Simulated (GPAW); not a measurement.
# BaTe (Fm-3m): one start, several treatments of the self-energy

Wanted: the gap of BaTe (Fm-3m) under several approximations, with cost.

Calculated with GPAW 26.7.0; PBE and many-body steps on it, plane waves.

The database entry behind the starting cell differs from later determinations by our own check (about 0.2 % short), so it need not match the best structure at ambient conditions.

## 1. The starting structure

The structure is cubic, space group Fm-3m (No. 225). Conventional cell: a = 6.986 Å, b = 6.986 Å, c = 6.986 Å, α = 90.00°, β = 90.00°, γ = 90.00°. Nearest to Ba lie 6 Te at 3.49 Å. Nearest to Te lie 6 Ba at 3.49 Å. Farther neighbours and most contacts between anions are not listed.

Coordinates:

```xyz
2
Lattice="0.0000 3.4930 3.4930 3.4930 0.0000 3.4930 3.4930 3.4930 0.0000" Properties=species:S:1:pos:R:3 pbc="T T T"
Ba    0.0000    0.0000    0.0000
Te    3.4930    3.4930    3.4930
```

The cell and positions come from the Crystallography Open Database and are kept as given unless a step says otherwise. Spin-orbit coupling is left out unless a step names it.

## 2. Empty states on the mesh, 4×4×4 mesh, 148 bands

This step: GPAW 26.7.0; DFT, PBE, plane waves, PAW.

The sums over transitions need many empty states on a uniform mesh; this step solves for them.

The input, run.py:

```python
import json
import numpy as np
from gpaw.mpi import world
from gpaw import GPAW

calc = GPAW('gs.gpw').fixed_density(kpts={'size': (4, 4, 4), 'gamma': True},
    parallel={'domain': 1, 'band': 1},
    txt='nscf.txt')
calc.diagonalize_full_hamiltonian(nbands=148)
calc.write('full.gpw', mode='all')
res = {}
kpts = calc.get_ibz_k_points()
res['kpts'] = kpts
res['eigenvalues'] = [calc.get_eigenvalues(kpt=k) for k in range(len(kpts))]
res['n_electrons'] = calc.get_number_of_electrons()

if world.rank == 0:
    with open('result.json', 'w') as f:
        json.dump(res, f, default=lambda x: x.tolist())
```

On the command line:

```bash
$ mpirun -n 4 gpaw python run.py
```

Numbers of over 12 decimals in the logs are rounded to 6 here.

The program printed:

```text
Diagonalizing LCAO Hamiltonian
Converting LCAO to pw mode
convergence criteria:
- Maximum integral of absolute [eigenst]ate change: 4e-08 eV^2 / valence electron
maximum number of iterations: 100

SCF iterations
|iter     |     time |      energy | eigst |  dens |
|iter:   1|  |             | +1.86 |       |
|iter:   2|  |             | +0.33 |       |
|iter:   3|  |             | +0.15 |       |
[...]
|iter:  11|  |             | -6.43 |       |
|iter:  12|  |             | -7.24 |       |
|iter:  13|  |             | -7.78c|       |
SCF steps: 13
  __  _  _
 | _ |_)|_||  |
 |__||  | ||/\| - 26.7.0

Input parameters:
  mode=PW(ecut=450.000000),
  convergence={'density': 1e-06, 'bands': -3},
  gpts=array([25, 25, 25]),
  kpts=MonkhorstPack(size=(4, 4, 4), gamma=True),
  maxiter=100,
  nbands=15,
  occupations=Occupations(name='fermi-dirac', width=0.001, fixmagmom=False),
  parallel={'domain': 1, 'band': 1},
  xc=XC(name='PBE')
Matrix size: 1837x1837
# Writing to full.gpw (mode='all')
  [... matrices ...]

timing:  # [seconds]
  Total: 12.223  # ━━━━━━━━━━━━━━━━━━━━━━━━━━━━━━━━━━━━━━━━━━━━━━━━━━━━━━━━━━
```

Wall time 16 s (4 MPI ranks of Arm Neoverse V1, shared host); peak memory 1.7 GiB; 65 s of CPU time.

Numbers from this step:

```
gap                                                           : 1.529 eV
k of the valence top                                          : 0, 0, 0
k of the conduction bottom                                    : 0.5, 0.5, 0
least direct gap                                              : 1.906 eV
k points computed                                             : 8
lowest point of the top converged band, above the valence top : 71.6964 eV
```

On this mesh the gap is 1.529 eV.

## 3. G0W0, Godby-Needs plasmon pole

G0W0 replaces the xc potential by the self-energy, built once from these orbitals. Only a window of levels is corrected, while the sums run over the empty bands that the input names.

This step: G0W0 with a vertex from the rALDA kernel on PBE, plane waves, PAW.

The input, run.py:

```python
import json
import numpy as np
from gpaw.mpi import world
from gpaw.response.g0w0 import G0W0

gw = G0W0('full.gpw',
    filename='gw',
    kpts=[0, 5],
    bands=(6, 10),
    ecut=80,
    nbands=138,
    integrate_gamma='WS',
    ppa=True,
    xc='rALDA',
    fxc_mode=None,
    fxc_modes=['GWP', 'GWS', 'GWG'],
    do_GW_too=True)
gw.calculate()
res = {mode: {k: v for k, v in r.items() if k != 'sigma_eskwn'}
       for mode, r in gw.all_results.items()}

if world.rank == 0:
    with open('result.json', 'w') as f:
        json.dump(res, f, default=lambda x: x.tolist())
```

On the command line:

```bash
$ mpirun -n 4 gpaw python run.py
```

The program printed:

```text
Using integrator: PointIntegrator
FrequencyGridDescriptor(from 0.000+0.000j to 0.000+27.211j eV, 2 points)
Nonperiodic BCs:  [False False False]
Using integrator: PointIntegrator
FrequencyGridDescriptor(from 0.000+0.000j to 0.000+27.211j eV, 2 points)
Nonperiodic BCs:  [False False False]
  ___  _ _ _
 |   || | | |
 | | || | | |
 |__ ||_____|
 |___|

BZ k-points: Symmetries present (total): 48

  [... matrices ...]
64 k-points: 4 x 4 x 4 Monkhorst-Pack grid + [1/8,1/8,1/8]
8 k-points in the irreducible part of the Brillouin zone
       k-points in crystal coordinates                weights
   0:     0.00000000    0.00000000    0.00000000          1/64
   1:     0.25000000    0.25000000    0.00000000          6/64
   2:     0.25000000    0.25000000    0.25000000          8/64
   3:     0.50000000    0.25000000   -0.25000000          6/64
   4:     0.50000000    0.25000000    0.25000000         12/64
   5:     0.50000000    0.50000000    0.00000000          3/64
   6:     0.50000000    0.50000000    0.25000000         24/64
   7:     0.50000000    0.50000000    0.50000000          4/64

Distributing spins, k-points and bands (1 x 2 x 4) over 4 processes
Number of blocks: 1

Quasi particle states:
k-points (IBZ indices): [0, 5]
Band range: (6, 10)
  [... matrices ...]
Computational parameters:
Plane wave cut-off: 80 eV
Number of bands: 138
Coulomb cutoff: None
Broadening: 0.1 eV

fxc modes: GW, GWG, GWP, GWS
Kernel: rALDA
Using Godby-Needs plasmon-pole approximation:
  Fitting energy: i*E0, E0 = 1.000 Hartree
Summing all q:

Calculating screened Coulomb potential
No Coulomb truncation
FrequencyGridDescriptor(from 0.000+0.000j to 0.000+27.211j eV, 2 points)
Removing empty qpoint cache files...

Calculating chi0 body with:
    Ground state adapter containing:
    Number of spins: 1
    Number of kpoints: 64
    Number of irreducible kpoints: 8
    Number of completely occupied states: 8
    Number of partially occupied states: 8
    Occupied states memory: 1.907349 M / cpu

    Linear response parametrization:
    q_c: [0.0, 0.0, 0.0]
    Number of frequency points: 2
    Planewave cutoff: 80.0
    Number of bands: 138
    Number of planewaves: 137
    Broadening (eta): 1e-06
    comm.size: 4
    kncomm.size: 4
    blockcomm.size: 1

    Memory estimate of potentially large arrays:
        chi0_wGG: 0.572784 M / cpu
Integrating chi0 body.

Symmetries of q_c:
    Direct symmetries (Uq -> q): 48
    Indirect symmetries (TUq -> q): 0
In total 48 allowed symmetries.

  [... matrices ...]
8 groups of equivalent kpoints. 87.5% reduction.

Integral kind: response function
Integrating chi0 head and wings.

Symmetries of q_c:
    Direct symmetries (Uq -> q): 48
    Indirect symmetries (TUq -> q): 0
In total 48 allowed symmetries.

  [... matrices ...]
8 groups of equivalent kpoints. 87.5% reduction.

Integral kind: response function wings
Calculating rALDA kernel at 80.0 eV cutoff
q point 0 complete
q point 1 complete
q point 2 complete
q point 3 complete
q point 4 complete
q point 5 complete
q point 6 complete
q point 7 complete

Calculating chi0 body with:
    Ground state adapter containing:
    Number of spins: 1
    Number of kpoints: 64
[... the further q-points ...]

Results:
f:      Occupation numbers
eps:     KS-eigenvalues [eV]
vxc:     KS vxc [eV]
exx:     Exact exchange [eV]
sigma:   Self-energies [eV]
dsigma:  Self-energy derivatives
Z:       Renormalization factors
qp:      QP-energies [eV]

k-point 0 (0): (0.000, 0.000, 0.000)                GWP
band       f     eps     vxc     exx   sigma  dsigma       Z      qp
                                                                  GWP
   6   1.000   4.697 -13.305 -15.404   1.167  -0.267   0.789   3.961
   7   1.000   4.697 -13.305 -15.404   1.167  -0.267   0.789   3.961
   8   0.000   7.643  -9.485  -5.238  -3.940  -0.248   0.802   7.889
   9   0.000   7.643  -9.485  -5.238  -3.940  -0.248   0.802   7.889
                                                                  GWS
   6   1.000   4.697 -13.305 -15.404   1.630  -0.229   0.813   4.315
   7   1.000   4.697 -13.305 -15.404   1.630  -0.229   0.813   4.315
[...]
GWG
[...]
GW
[...]
k-point 1 (5): (0.500, 0.500, 0.000)                GWP
band       f     eps     vxc     exx   sigma  dsigma       Z      qp
                                                                  GWP
[...]
GWS
[...]
GWG
[...]
GW
[...]
7   1.000   4.319 -13.055 -15.372   1.361  -0.253   0.798   3.556
   8   0.000   6.225  -8.305  -4.739  -3.354  -0.224   0.817   6.399
   9   0.000   9.162 -12.050  -7.323  -3.822  -0.236   0.809   9.894
```

Elapsed: 2.6 min, on 4 MPI ranks; peak memory 3.5 GiB; 10 min of CPU time.

This step gave:

```
gap with the vertex in the polarisability    : 2.298 eV
gap with the vertex in the self-energy       : 2.577 eV
gap with the vertex in both                  : 2.481 eV
G0W0 gap on the points computed              : 2.404 eV
least direct G0W0 gap on the computed points : 2.843 eV
Z at the valence top                         : 0.7993
Z at the conduction bottom                   : 0.8170
starting gap on the mesh                     : 1.529 eV
k of the valence top                         : 0, 0, 0
k of the conduction bottom                   : 0.5, 0.5, 0
```

The gap on the mesh goes from 1.53 eV to 2.40 eV, a correction of +0.88 eV.

## 4. G0W0 with rALDA vertex

run.py: that of step 3 with these lines changed.

```diff
@@ -9,4 +9,4 @@
     bands=(6, 10),
-    ecut=80,
-    nbands=138,
+    ecut=48,
+    nbands=64,
     integrate_gamma='WS',
@@ -14,5 +14,3 @@
     xc='rALDA',
-    fxc_mode=None,
-    fxc_modes=['GWP', 'GWS', 'GWG'],
-    do_GW_too=True)
+    fxc_mode='GWG')
 gw.calculate()
```

On the command line:

```bash
$ mpirun -n 4 gpaw python run.py
```

The program printed:

```text
Using integrator: PointIntegrator
FrequencyGridDescriptor(from 0.000+0.000j to 0.000+27.211j eV, 2 points)
Nonperiodic BCs:  [False False False]
Using integrator: PointIntegrator
FrequencyGridDescriptor(from 0.000+0.000j to 0.000+27.211j eV, 2 points)
Nonperiodic BCs:  [False False False]
  ___  _ _ _
 |   || | | |
 | | || | | |
 |__ ||_____|
 |___|

BZ k-points: Symmetries present (total): 48

  [... matrices ...]
64 k-points: 4 x 4 x 4 Monkhorst-Pack grid + [1/8,1/8,1/8]
8 k-points in the irreducible part of the Brillouin zone
       k-points in crystal coordinates                weights
   0:     0.00000000    0.00000000    0.00000000          1/64
   1:     0.25000000    0.25000000    0.00000000          6/64
   2:     0.25000000    0.25000000    0.25000000          8/64
[...]
6:     0.50000000    0.50000000    0.25000000         24/64
   7:     0.50000000    0.50000000    0.50000000          4/64

Distributing spins, k-points and bands (1 x 2 x 4) over 4 processes
Number of blocks: 1

Quasi particle states:
k-points (IBZ indices): [0, 5]
Band range: (6, 10)
  [... matrices ...]
Computational parameters:
Plane wave cut-off: 48 eV
Number of bands: 64
Coulomb cutoff: None
Broadening: 0.1 eV

fxc modes: GWG
Kernel: rALDA
Using Godby-Needs plasmon-pole approximation:
  Fitting energy: i*E0, E0 = 1.000 Hartree
Summing all q:

Calculating screened Coulomb potential
No Coulomb truncation
FrequencyGridDescriptor(from 0.000+0.000j to 0.000+27.211j eV, 2 points)
Removing empty qpoint cache files...

Calculating chi0 body with:
    Ground state adapter containing:
    Number of spins: 1
    Number of kpoints: 64
    Number of irreducible kpoints: 8
    Number of completely occupied states: 8
    Number of partially occupied states: 8
[...]
q_c: [0.0, 0.0, 0.0]
    Number of frequency points: 2
    Planewave cutoff: 48.0
    Number of bands: 64
    Number of planewaves: 59
    Broadening (eta): 1e-06
    comm.size: 4
    kncomm.size: 4
    blockcomm.size: 1

    Memory estimate of potentially large arrays:
        chi0_wGG: 0.106232 M / cpu
Integrating chi0 body.

Symmetries of q_c:
    Direct symmetries (Uq -> q): 48
    Indirect symmetries (TUq -> q): 0
In total 48 allowed symmetries.

  [... matrices ...]
8 groups of equivalent kpoints. 87.5% reduction.

Integral kind: response function
Integrating chi0 head and wings.

Symmetries of q_c:
    Direct symmetries (Uq -> q): 48
    Indirect symmetries (TUq -> q): 0
In total 48 allowed symmetries.

  [... matrices ...]
8 groups of equivalent kpoints. 87.5% reduction.

Integral kind: response function wings
Calculating rALDA kernel at 48.0 eV cutoff
q point 0 complete
q point 1 complete
q point 2 complete
[...]
q point 6 complete
q point 7 complete

Calculating chi0 body with:
    Ground state adapter containing:
    Number of spins: 1
    Number of kpoints: 64
[... the further q-points ...]

Results:
f:      Occupation numbers
eps:     KS-eigenvalues [eV]
vxc:     KS vxc [eV]
exx:     Exact exchange [eV]
sigma:   Self-energies [eV]
dsigma:  Self-energy derivatives
Z:       Renormalization factors
qp:      QP-energies [eV]

k-point 0 (0): (0.000, 0.000, 0.000)                GWG
band       f     eps     vxc     exx   sigma  dsigma       Z      qp
                                                                  GWG
   6   1.000   4.697 -13.305 -15.404   1.812  -0.237   0.808   4.464
   7   1.000   4.697 -13.305 -15.404   1.812  -0.237   0.808   4.464
   8   0.000   7.643  -9.485  -5.238  -3.207  -0.213   0.825   8.501
[...]
k-point 1 (5): (0.500, 0.500, 0.000)                GWG
band       f     eps     vxc     exx   sigma  dsigma       Z      qp
                                                                  GWG
[...]
8   0.000   6.225  -8.305  -4.739  -2.817  -0.204   0.831   6.848
   9   0.000   9.162 -12.050  -7.323  -3.269  -0.221   0.819  10.356
```

Elapsed: 40 s, on 4 MPI ranks; peak memory 2.3 GiB.

This step gave:

```
quasiparticle gap on the points computed              : 2.384 eV
least direct quasiparticle gap on the computed points : 2.823 eV
Z at the valence top                                  : 0.8083
Z at the conduction bottom                            : 0.8308
starting gap on the mesh                              : 1.529 eV
k of the valence top                                  : 0, 0, 0
k of the conduction bottom                            : 0.5, 0.5, 0
```

Against G0W0 in GPAW (4×4×4 mesh, 138 bands, screening to 80 eV, Godby-Needs plasmon pole), the gap moves by −0.021 eV.

## 5. The runs together

Times are wall times on 4 MPI ranks of Arm Neoverse V1, shared host, good to a factor of about two.

```csv
run,mesh,bands,screening cutoff (eV),DFT gap (eV),gap on the mesh (eV),direct (eV),time
"G0W0, Godby-Needs plasmon pole",4×4×4,138,80,1.529,2.404,2.843,2.6 min
G0W0 with rALDA vertex,4×4×4,64,48,1.529,2.384,2.823,40 s
```

## 6. Results

```yaml
g0w0_godby_needs_plasmon_pole: 2.404 eV
g0w0_with_ralda_vertex: 2.384 eV
known_limits: not at the basis limit; no spin-orbit coupling
```

**Reading.** G0W0 with rALDA vertex: −0.021 eV against G0W0, Godby-Needs plasmon pole, at other bands or cutoff, so not like for like. With the rALDA kernel as a vertex the gap is 2.30 eV (in the polarisability), 2.58 eV (in the self-energy) and 2.48 eV (in both), against 2.40 eV without. Bands and cutoff are finite, so the gap is not at the basis limit. The miss can reach some tenths of an eV and take either sign; the mesh is an error of its own. These stock PAW sets were not made for GW; the filled d or f shell of Te lies in the frozen core, which bears on start and correction. In the G0W0 runs levels were corrected at 2 k points alone, so a gap called «on the mesh» is the least over those, and an edge elsewhere would be missed. The many-body steps are scalar-relativistic: spin-orbit coupling is not in them.

[Paths, hosts, dates, memory and timing lines, banners, echoed tables and standing remarks are left out of the program output.]

[Logs are printed without paths, hosts, clocks, repeated set-up lines and the standing remarks that a program may print on its own settings, such as how far it seeks lower states.]

[Runs of the session that timed out or met a known fault of the program may be left out.]

[Hosts, paths, dates, database ids (printed as entryN), source tags and the programs' standing remarks are cut or masked in the printed files.]
